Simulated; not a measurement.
# V_O (site 1) in PdSO4 (C2/c), charge 0

How does the lattice of PdSO4 (C2/c) respond to V_O (site 1) at charge 0, and which states lie at the filling edge? The model is a cell of 48 host atoms with 1 O taken out.

Calculated with an electronic-structure code; plane-wave PAW DFT, LDA; relaxation and single points of a defect supercell.

**1. The structure**

The cell holds 47 atoms: 8 Pd, 8 S and 31 O. Cell: a = 9.663 Å, b = 9.355 Å, c = 9.505 Å, α = 61.6°, β = 72.9°, γ = 59.9°. It derives from PdSO4 (space group C2/c). Nearest the centre at fractional (0.646, 0.442, 0.569): S11 at 1.48 Å, Pd8 at 1.98 Å, O23 at 2.38 Å, O19 at 2.42 Å, O43 at 2.46 Å, O20 at 2.70 Å, O26 at 2.90 Å, O37 at 2.93 Å.

The host's dielectric constants go in as inputs: principal values (3.84, 4.15, 4.88) for the electrons alone, principal values (5.25, 5.51, 6.63) with the ions, computed on the host (DFPT, LDA).

The cell's shortest repeat is 9.4 Å.

**2. Geometry, LDA**

The atoms start from small random displacements. Forces are taken at the zone centre alone.

Contents of q0.relax/input.yaml:

```yaml
crystal:
  lattice:
    - [-1.42657716, 6.12807884, 7.33403618]
    - [5.839451, 0.0, 7.30859539]
    - [7.26602816, 6.12807884, -0.02544079]
  atoms:
    - { symbol: Pd, position: [0.0, 0.5, 0.25] }
    - { symbol: Pd, position: [0.0, 0.5, 0.75] }
    - { symbol: Pd, position: [0.5, 0.0, 0.25] }
    - { symbol: Pd, position: [0.5, 0.0, 0.75] }
    - { symbol: Pd, position: [0.0, 0.0, 0.25] }
    - { symbol: Pd, position: [0.0, 0.0, 0.75] }
    - { symbol: Pd, position: [0.5, 0.5, 0.25] }
    - { symbol: Pd, position: [0.5, 0.5, 0.75] }
    - { symbol: S, position: [0.16438626, 0.08561374, 0.41438626] }
    - { symbol: S, position: [0.16438626, 0.08561374, 0.91438626] }
    - { symbol: S, position: [0.66438626, 0.58561374, 0.41438626] }
    - { symbol: S, position: [0.66438626, 0.58561374, 0.91438626] }
    - { symbol: S, position: [0.33561374, 0.41438626, 0.08561374] }
    - { symbol: S, position: [0.33561374, 0.41438626, 0.58561374] }
    - { symbol: S, position: [0.83561374, 0.91438626, 0.08561374] }
    - { symbol: S, position: [0.83561374, 0.91438626, 0.58561374] }
    - { symbol: O, position: [0.16635356, 0.04505252, 0.28044555] }
    - { symbol: O, position: [0.16635356, 0.04505252, 0.78044555] }
    - { symbol: O, position: [0.66635356, 0.54505252, 0.28044555] }
    - { symbol: O, position: [0.66635356, 0.54505252, 0.78044555] }
    - { symbol: O, position: [0.03044555, 0.25814837, 0.41635356] }
    - { symbol: O, position: [0.03044555, 0.25814837, 0.91635356] }
    - { symbol: O, position: [0.53044555, 0.75814837, 0.41635356] }
    - { symbol: O, position: [0.53044555, 0.75814837, 0.91635356] }
    - { symbol: O, position: [0.33364644, 0.45494748, 0.21955445] }
    - { symbol: O, position: [0.33364644, 0.45494748, 0.71955445] }
    - { symbol: O, position: [0.83364644, 0.95494748, 0.21955445] }
    - { symbol: O, position: [0.83364644, 0.95494748, 0.71955445] }
    - { symbol: O, position: [0.46955445, 0.24185163, 0.08364644] }
    - { symbol: O, position: [0.46955445, 0.24185163, 0.58364644] }
    - { symbol: O, position: [0.96955445, 0.74185163, 0.08364644] }
    - { symbol: O, position: [0.96955445, 0.74185163, 0.58364644] }
    - { symbol: O, position: [0.18101711, 0.40693503, 0.10443972] }
    - { symbol: O, position: [0.18101711, 0.40693503, 0.60443972] }
    - { symbol: O, position: [0.68101711, 0.90693503, 0.10443972] }
    - { symbol: O, position: [0.68101711, 0.90693503, 0.60443972] }
    - { symbol: O, position: [0.35443972, 0.55760814, 0.43101711] }
    - { symbol: O, position: [0.35443972, 0.55760814, 0.93101711] }
    - { symbol: O, position: [0.85443972, 0.05760814, 0.43101711] }
    - { symbol: O, position: [0.85443972, 0.05760814, 0.93101711] }
    - { symbol: O, position: [0.31898289, 0.09306497, 0.39556028] }
    - { symbol: O, position: [0.31898289, 0.09306497, 0.89556028] }
    - { symbol: O, position: [0.81898289, 0.59306497, 0.39556028] }
    - { symbol: O, position: [0.81898289, 0.59306497, 0.89556028] }
    - { symbol: O, position: [0.14556028, 0.94239186, 0.06898289] }
    - { symbol: O, position: [0.14556028, 0.94239186, 0.56898289] }
    - { symbol: O, position: [0.64556028, 0.44239186, 0.06898289] }
  host:
    repeats: [1, 1, 1]
    atoms:
      - { symbol: Pd, position: [0.0, 0.5, 0.25] }
      - { symbol: Pd, position: [0.0, 0.5, 0.75] }
      # ... 46 more atoms of the perfect host
basis:
  ecutwfc: 420
  xc_grid: 2
hamiltonian:
  xc: lda
kpoints:
  mp_grid: { grid: [1, 1, 1] }
scf:
  occupations: { method: fixed }
  max_iter: 80
output:
  forces: true
  charged_corrections:
    epsilon: [[4.16, 0.0, -0.48], [0.0, 4.15, 0.0], [-0.48, 0.0, 4.56]]
    static_epsilon: [[5.67, 0.0, -0.63], [0.0, 5.51, 0.0], [-0.63, 0.0, 6.21]]
    defect_position: [0.643647, 0.451239, 0.564137]
relax:
  f_tol: 0.02
  max_steps: 80
  random_displacement: { seed: 2942 }
checkpoint:
  write: "../q0.relax.run"
  compress: false
  write_wavefunctions: true
  write_every: 100000
```

On the command line:

```bash
dft run input.yaml --threads 4 --pin off --max-ram 6594MiB --backend cpu --events-out ev --progress --plain --runs-dir out
```

Numbers of over 12 decimals in the logs are rounded to 6 here.

The program printed:

```text
[... repeated set-up lines and file paths are left out, and long positions are rounded to six places ...]
Engine: dft, aarch64-unknown-linux-gnu
Pseudopotentials: kind: paw
Pseudopotential: Pd, paw, valence charge 18, recommended cutoff 420 eV (normal), Pd.paw
Pseudopotential: S, paw, valence charge 6, recommended cutoff 420 eV (normal), S.paw
Pseudopotential: O, paw, valence charge 6, recommended cutoff 420 eV (normal), O.paw
Functional definition: SPW92
  exchange = slater_x
  correlation = pw_c
Crystal: 47 atoms, lattice volume = 652.677 Å³
Basis set: ecut = 420 eV, 12737 PW (Γ), exchange–correlation on 144×128×128 points (8 copies of the dense FFT grid, shifted against one another)
Bands: 236, of which v1, the nominal top of the filled ones, is band 189 counted from 1 (188 counted from 0)
Symmetry: 1 space group operations
k-points: 1
Non-local potential: Pd, projectors of the file, l = 0: 2, l = 1: 2, l = 2: 2, l = 3: 1
Non-local potential: S, projectors of the file, l = 0: 2, l = 1: 2, l = 2: 2
Non-local potential: O, projectors of the file, l = 0: 2, l = 1: 2, l = 2: 1
PAW form: soft (Blöchl's): semilocal exchange-correlation on the pseudo side does not see the compensation charge
PAW frozen core: Pd, regenerated for the run's functional, and the local potential with it (the file was generated under x = pbe(κ = 0.804, μ = 0.219515), c = pbe(β = 0.066725))
PAW frozen core: S, regenerated for the run's functional, and the local potential with it (the file was generated under x = pbe(κ = 0.804, μ = 0.219515), c = pbe(β = 0.066725))
PAW frozen core: O, regenerated for the run's functional, and the local potential with it (the file was generated under x = pbe(κ = 0.804, μ = 0.219515), c = pbe(β = 0.066725))
PAW one-centre angular grid: Pd, 590 points (default); XC on 64 Gauss nodes
PAW one-centre angular grid: S, 110 points (default); XC on 64 Gauss nodes
PAW one-centre angular grid: O, 110 points (default); XC on 64 Gauss nodes
Initial density: superposition of atomic densities (neutral atoms: chi_scale 0, normalization atom), corrected by the library's trained network
Initial wavefunctions: pseudopotential atomic-orbital guess
Functional: x = slater, c = lda
SCF iter   1: F=—  HF=-78888.924748 eV  |F-HF|=—  |Δ(HF+E_count)|=         —  Δρ=1.61e-2  dr2=1.15e0  ethr=1.77e-3  ⟨swp⟩=5.0  Hψ=864  notcnv=0  defer=44
preconditioner: auto → Resta (q_TF=auto, 2.491 Å⁻¹)  ε∞=4.5  [insulator: Δε(μ)=0.959 eV  Ē_g=13.766 eV  n_scr=170 (ndim 8)  ℏωp=25.8 eV  f_vac=0.219  ε∞_Penn≈4.5]
SCF iter   2: F=—  HF=-78888.586592 eV  |F-HF|=—  |Δ(HF+E_count)|=   3.38e-1  Δρ=5.18e-3  dr2=1.01e-1  ethr=3.05e-4  ⟨swp⟩=2.0  Hψ=372  notcnv=0  defer=45
SCF iter   3: F=—  HF=-78888.562890 eV  |F-HF|=—  |Δ(HF+E_count)|=   2.37e-2  Δρ=2.38e-3  dr2=2.82e-2  ethr=2.68e-5  ⟨swp⟩=2.0  Hψ=367  notcnv=0  defer=45
SCF iter   4: F=—  HF=-78888.557306 eV  |F-HF|=—  |Δ(HF+E_count)|=   5.58e-3  Δρ=1.01e-3  dr2=7.76e-3  ethr=7.46e-6  ⟨swp⟩=2.0  Hψ=357  notcnv=0  defer=45
SCF iter   5: F=—  HF=-78888.555592 eV  |F-HF|=—  |Δ(HF+E_count)|=   1.71e-3  Δρ=3.62e-4  dr2=9.27e-4  ethr=2.05e-6  ⟨swp⟩=2.0  Hψ=367  notcnv=0  defer=45
SCF iter   6: F=—  HF=-78888.555684 eV  |F-HF|=—  |Δ(HF+E_count)|=   9.26e-5  Δρ=2.31e-4  dr2=4.42e-4  ethr=2.45e-7  ⟨swp⟩=2.0  Hψ=374  notcnv=0  defer=45
SCF iter   7: F=—  HF=-78888.555670 eV  |F-HF|=—  |Δ(HF+E_count)|=   1.44e-5  Δρ=6.43e-5  dr2=3.08e-5  ethr=1.17e-7  ⟨swp⟩=2.0  Hψ=372  notcnv=0  defer=45
SCF iter   8: F=—  HF=-78888.555684 eV  |F-HF|=—  |Δ(HF+E_count)|=   1.40e-5  Δρ=4.67e-5  dr2=1.43e-5  ethr=2.65e-9  ⟨swp⟩=4.0  Hψ=744  notcnv=0
SCF iter   9: F=-78888.555683 eV  HF=-78888.555683 eV  |F-HF|=1.51e-7  |Δ(HF+E_count)|=   9.61e-7  Δρ=1.22e-5  dr2=1.04e-6  ethr=2.65e-9  ⟨swp⟩=4.0  Hψ=738  notcnv=0
SCF 1 converged in 9 iterations: F = -78888.555683 eV  dr2 = 1.04e-6
  greatest PAW one-centre occupation: 0.998 electrons in one spin orbital (limit 2), on the Pd atom at site 4 (counted from 0), in its partial waves of l = 0
relax step   1: F+E_penalty+E_count = -78888.55568316 eV  Δ(F+E_penalty+E_count) = +0.000e0 eV  max|allowed force component| = 7.870e0 eV/Å  Δτ_max = 0.0000 Å  (9 SCF iters, dr2 threshold 1.00e-5 eV, accepted)
[... the SCF cycles and remarks between the steps are left out from here to the last step ...]
relax step   2: F+E_penalty+E_count = -78890.63177612 eV  Δ(F+E_penalty+E_count) = -2.076e0 eV  max|allowed force component| = 4.862e0 eV/Å  Δτ_max = 0.1537 Å  (8 SCF iters, dr2 threshold 1.00e-4 eV, accepted)
relax step   3: F+E_penalty+E_count = -78892.13147380 eV  Δ(F+E_penalty+E_count) = -1.500e0 eV  max|allowed force component| = 7.907e-1 eV/Å  Δτ_max = 0.1948 Å  (8 SCF iters, dr2 threshold 1.00e-4 eV, accepted)
relax step   4: F+E_penalty+E_count = -78892.23425650 eV  Δ(F+E_penalty+E_count) = -1.028e-1 eV  max|allowed force component| = 7.779e-1 eV/Å  Δτ_max = 0.1609 Å  (7 SCF iters, dr2 threshold 3.91e-5 eV, accepted)
relax step   5: F+E_penalty+E_count = -78892.32800344 eV  Δ(F+E_penalty+E_count) = -9.375e-2 eV  max|allowed force component| = 2.613e-1 eV/Å  Δτ_max = 0.0871 Å  (6 SCF iters, dr2 threshold 3.78e-5 eV, accepted)
relax step   6: F+E_penalty+E_count = -78892.35699516 eV  Δ(F+E_penalty+E_count) = -2.899e-2 eV  max|allowed force component| = 2.951e-1 eV/Å  Δτ_max = 0.1397 Å  (8 SCF iters, dr2 threshold 7.70e-6 eV, accepted)
relax step   7: F+E_penalty+E_count = -78892.36669733 eV  Δ(F+E_penalty+E_count) = -9.702e-3 eV  max|allowed force component| = 2.675e-1 eV/Å  Δτ_max = 0.0487 Å  (6 SCF iters, dr2 threshold 9.83e-6 eV, accepted)
relax step   8: F+E_penalty+E_count = -78892.37089630 eV  Δ(F+E_penalty+E_count) = -4.199e-3 eV  max|allowed force component| = 3.152e-2 eV/Å  Δτ_max = 0.0375 Å  (5 SCF iters, dr2 threshold 5.88e-5 eV, accepted)
relax step   9: F+E_penalty+E_count = -78892.37092857 eV  Δ(F+E_penalty+E_count) = -3.227e-5 eV  max|allowed force component| = 3.183e-2 eV/Å  Δτ_max = 0.0000 Å  (5 SCF iters, accepted)
SCF iter   1: F=—  HF=-78892.372783 eV  |F-HF|=—  |Δ(HF+E_count)|=         —  Δρ=1.70e-3  dr2=3.72e-3  ethr=9.43e-6  ⟨swp⟩=5.0  Hψ=549  notcnv=0  defer=45
SCF iter   2: F=—  HF=-78892.372137 eV  |F-HF|=—  |Δ(HF+E_count)|=   6.46e-4  Δρ=8.35e-4  dr2=8.96e-4  ethr=9.85e-7  ⟨swp⟩=2.0  Hψ=279  notcnv=0  defer=45
SCF iter   3: F=—  HF=-78892.372109 eV  |F-HF|=—  |Δ(HF+E_count)|=   2.85e-5  Δρ=2.53e-4  dr2=3.03e-4  ethr=2.37e-7  ⟨swp⟩=2.0  Hψ=375  notcnv=0  defer=39
SCF iter   4: F=—  HF=-78892.372041 eV  |F-HF|=—  |Δ(HF+E_count)|=   6.73e-5  Δρ=5.52e-5  dr2=1.38e-5  ethr=8.00e-8  ⟨swp⟩=2.0  Hψ=378  notcnv=0  defer=39
SCF iter   5: F=—  HF=-78892.371443 eV  |F-HF|=—  |Δ(HF+E_count)|=   5.99e-4  Δρ=3.08e-5  dr2=7.04e-6  ethr=3.66e-9  ⟨swp⟩=2.0  Hψ=386  notcnv=0  defer=39
SCF iter   6: F=—  HF=-78892.371442 eV  |F-HF|=—  |Δ(HF+E_count)|=   1.01e-6  Δρ=9.02e-6  dr2=5.26e-7  ethr=1.86e-9  ⟨swp⟩=2.0  Hψ=378  notcnv=0  defer=39
SCF iter   7: F=—  HF=-78892.371442 eV  |F-HF|=—  |Δ(HF+E_count)|=   9.23e-8  Δρ=5.92e-6  dr2=2.29e-7  ethr=2.65e-11  ⟨swp⟩=4.0  Hψ=744  notcnv=0
SCF iter   8: F=-78892.371442 eV  HF=-78892.371442 eV  |F-HF|=7.99e-9  |Δ(HF+E_count)|=   1.75e-8  Δρ=1.80e-6  dr2=2.41e-8  ethr=2.65e-11  ⟨swp⟩=4.0  Hψ=744  notcnv=0
SCF 10 converged in 8 iterations: F = -78892.371442 eV  dr2 = 2.41e-8
relax step  10: F+E_penalty+E_count = -78892.37144162 eV  Δ(F+E_penalty+E_count) = -5.130e-4 eV  max|allowed force component| = 1.284e-2 eV/Å  Δτ_max = 0.0101 Å  (8 SCF iters, accepted)
NSCF: frozen V_eff on 1 k-points
the band table was solved once a step of the walk had ended and its energy, with any forces and stress, was formed, with the checks that follow a solve (1060 applications of the Hamiltonian). They found nothing against the state; [...]
SCF converged after 8 iterations
Free energy (F): -78892.371442 eV
Harris-Foulkes:  -78892.371442 eV  (|F-HF|=7.99e-9)
Internal energy: -78892.371442 eV  (E = F + TS)
E sigma→0 (E₀):  -78892.371442 eV
Fermi energy:    5.256834 eV
--- Per-component energies (eV) ---
  E_band       = -4149.349193
  E_kinetic    = 10464.334339
  E_local      = -42054.152746  (includes V_loc(G=0)·N_el)
  E_nonlocal   = 3568.606446
  E_hartree    = 16494.872782
  E_xc         = -4338.924529
  E_vxc        = -5259.229548  (∫ρ·V_xc dr)
  E_paw        = -38111.017631  (= ΣΔE_a)
  E_vpaw       = -3858.731122  (= ΣTr[D̂ρ^β])
  E_aug_tail   = 0.079804  (compensation charges beyond the density's cutoff)
  E_ewald      = -24925.845924
  E_core_change = 9.676016  (= ΣΔE_core)
  E_smearing   = -0.000000  (= −TS)
  E_closure    = -0.000000  (closes the sum)
  Σ components = -78892.371442   (vs F -78892.371442, Δ=0.00e0)
--- Forces (eV/Å), atoms counted from 1 ---
  atom   1  Pd     0.00497186    -0.00328657     0.00115961
  atom   2  Pd     0.00465892     0.00384138     0.00018302
  [... 5 atoms left out ...]
  atom   8  Pd     0.00022326     0.01002715    -0.00528141
  [... 2 atoms left out ...]
  atom  11  S     -0.00827030     0.00770531     0.00639797
  [... 2 atoms left out ...]
  atom  14  S     -0.00016327     0.00479699    -0.00391508
  [... 4 atoms left out ...]
  atom  19  O     -0.00283022    -0.00108026     0.00024771
  atom  20  O      0.00760921     0.00433100     0.00081138
  [... 2 atoms left out ...]
  atom  23  O      0.00581834    -0.01283874     0.01075248
  [... 2 atoms left out ...]
  atom  26  O     -0.00165157    -0.00048877    -0.00151414
  [... 3 atoms left out ...]
  atom  30  O     -0.00317553    -0.00140229    -0.00129275
  [... 6 atoms left out ...]
  atom  37  O     -0.00394989     0.00050788     0.00180510
  [... 5 atoms left out ...]
  atom  43  O      0.00048761    -0.00370774    -0.00614458
  [... 4 atoms left out ...]
  max |Σ_I F_I| component: 2.24e-5 eV/Å
--- Band table (eV) ---
  k-point 0: bands = ["-78.5744", "-78.4915", "-78.4888", "-78.4478", [... 228 left out ...] "13.5466", "13.5867", "13.6178", "13.7078"]
--- Relaxed structure (10 steps of the walk, 10 accepted, 0 SCFs on fresh bases) ---
  F+E_penalty+E_count = -78892.37144162 eV   max|allowed force component| = 1.284e-2 eV/Å
  atoms:
    - { symbol: Pd, position: [-0.008172, 0.501007, 0.261442] }
    - { symbol: Pd, position: [0.006160, 0.500006, 0.754041] }
    [... 5 atoms left out ...]
    - { symbol: Pd, position: [0.524936, 0.507064, 0.716211] }
    [... 2 atoms left out ...]
    - { symbol: S, position: [0.648238, 0.577227, 0.457161] }
    [... 2 atoms left out ...]
    - { symbol: S, position: [0.339688, 0.410312, 0.576964] }
    [... 4 atoms left out ...]
    - { symbol: O, position: [0.661362, 0.495199, 0.347430] }
    - { symbol: O, position: [0.684849, 0.540374, 0.776078] }
    [... 2 atoms left out ...]
    - { symbol: O, position: [0.520630, 0.767671, 0.413861] }
    [... 2 atoms left out ...]
    - { symbol: O, position: [0.356924, 0.451943, 0.701070] }
    [... 3 atoms left out ...]
    - { symbol: O, position: [0.469595, 0.237214, 0.571352] }
    [... 6 atoms left out ...]
    - { symbol: O, position: [0.344949, 0.556189, 0.418853] }
    [... 5 atoms left out ...]
    - { symbol: O, position: [0.812196, 0.571369, 0.431523] }
    [... 4 atoms left out ...]
```

Elapsed: 29 s, on 4 threads of Arm Neoverse V2, shared host; peak memory 0.76 GiB; 1.7 min of CPU time.

The steps of the relaxation:

| step | energy less that of the first step (eV) | largest force component (eV/Å) |
| --- | --- | --- |
| 1 | 0.0000 | 7.8698 |
| 2 | -2.0761 | 4.8616 |
| 3 | -3.5758 | 0.7907 |
| 4 | -3.6786 | 0.7779 |
| 5 | -3.7723 | 0.2613 |
| 6 | -3.8013 | 0.2951 |
| 7 | -3.8110 | 0.2675 |
| 8 | -3.8152 | 0.0315 |
| 9 | -3.8152 | 0.0318 |
| 10 | -3.8158 | 0.0128 |

The atoms that moved most (Å, from the sites as typed, ahead of the random displacement, the mean shift of all atoms taken out):

| atom | dx | dy | dz | length |
| --- | --- | --- | --- | --- |
| O19 | 0.205 | 0.375 | -0.399 | 0.584 |
| S11 | 0.287 | 0.158 | -0.177 | 0.372 |
| Pd8 | -0.238 | -0.060 | 0.239 | 0.342 |
| O43 | 0.147 | 0.173 | -0.205 | 0.306 |
| O26 | -0.183 | 0.024 | 0.153 | 0.240 |
| O38 | -0.200 | -0.110 | 0.017 | 0.229 |
| O25 | -0.079 | -0.135 | 0.162 | 0.225 |
| O37 | -0.081 | -0.138 | -0.076 | 0.177 |

The largest force component ends at 0.0128 eV/Å, within the tolerance of 0.02 eV/Å. The energy fell by 3.82 eV, counted from the randomly displaced start.

The atoms nearest to the centre after the run:

| atom | distance (Å) |
| --- | --- |
| S11 | 1.210 |
| Pd8 | 1.680 |
| O19 | 1.897 |
| O43 | 2.229 |
| O23 | 2.449 |
| O26 | 2.676 |
| O20 | 2.713 |
| O37 | 3.083 |
| S14 | 3.093 |
| O30 | 3.128 |

(Continued in part 2 of 2.)

[Logs are printed without paths, hosts, clocks, repeated set-up lines and the standing remarks that a program may print on its own settings, such as how far it seeks lower states.]

[Hosts, paths, dates, database ids (printed as entryN), source tags and the programs' standing remarks are cut or masked in the printed files.]

[A defect's name tells the site on which it was built; relaxed atoms can leave that site.]

[For some hosts the program warned that the k-mesh of the response run may be too coarse for force constants and the static dielectric constant; such warnings are not shown here.]
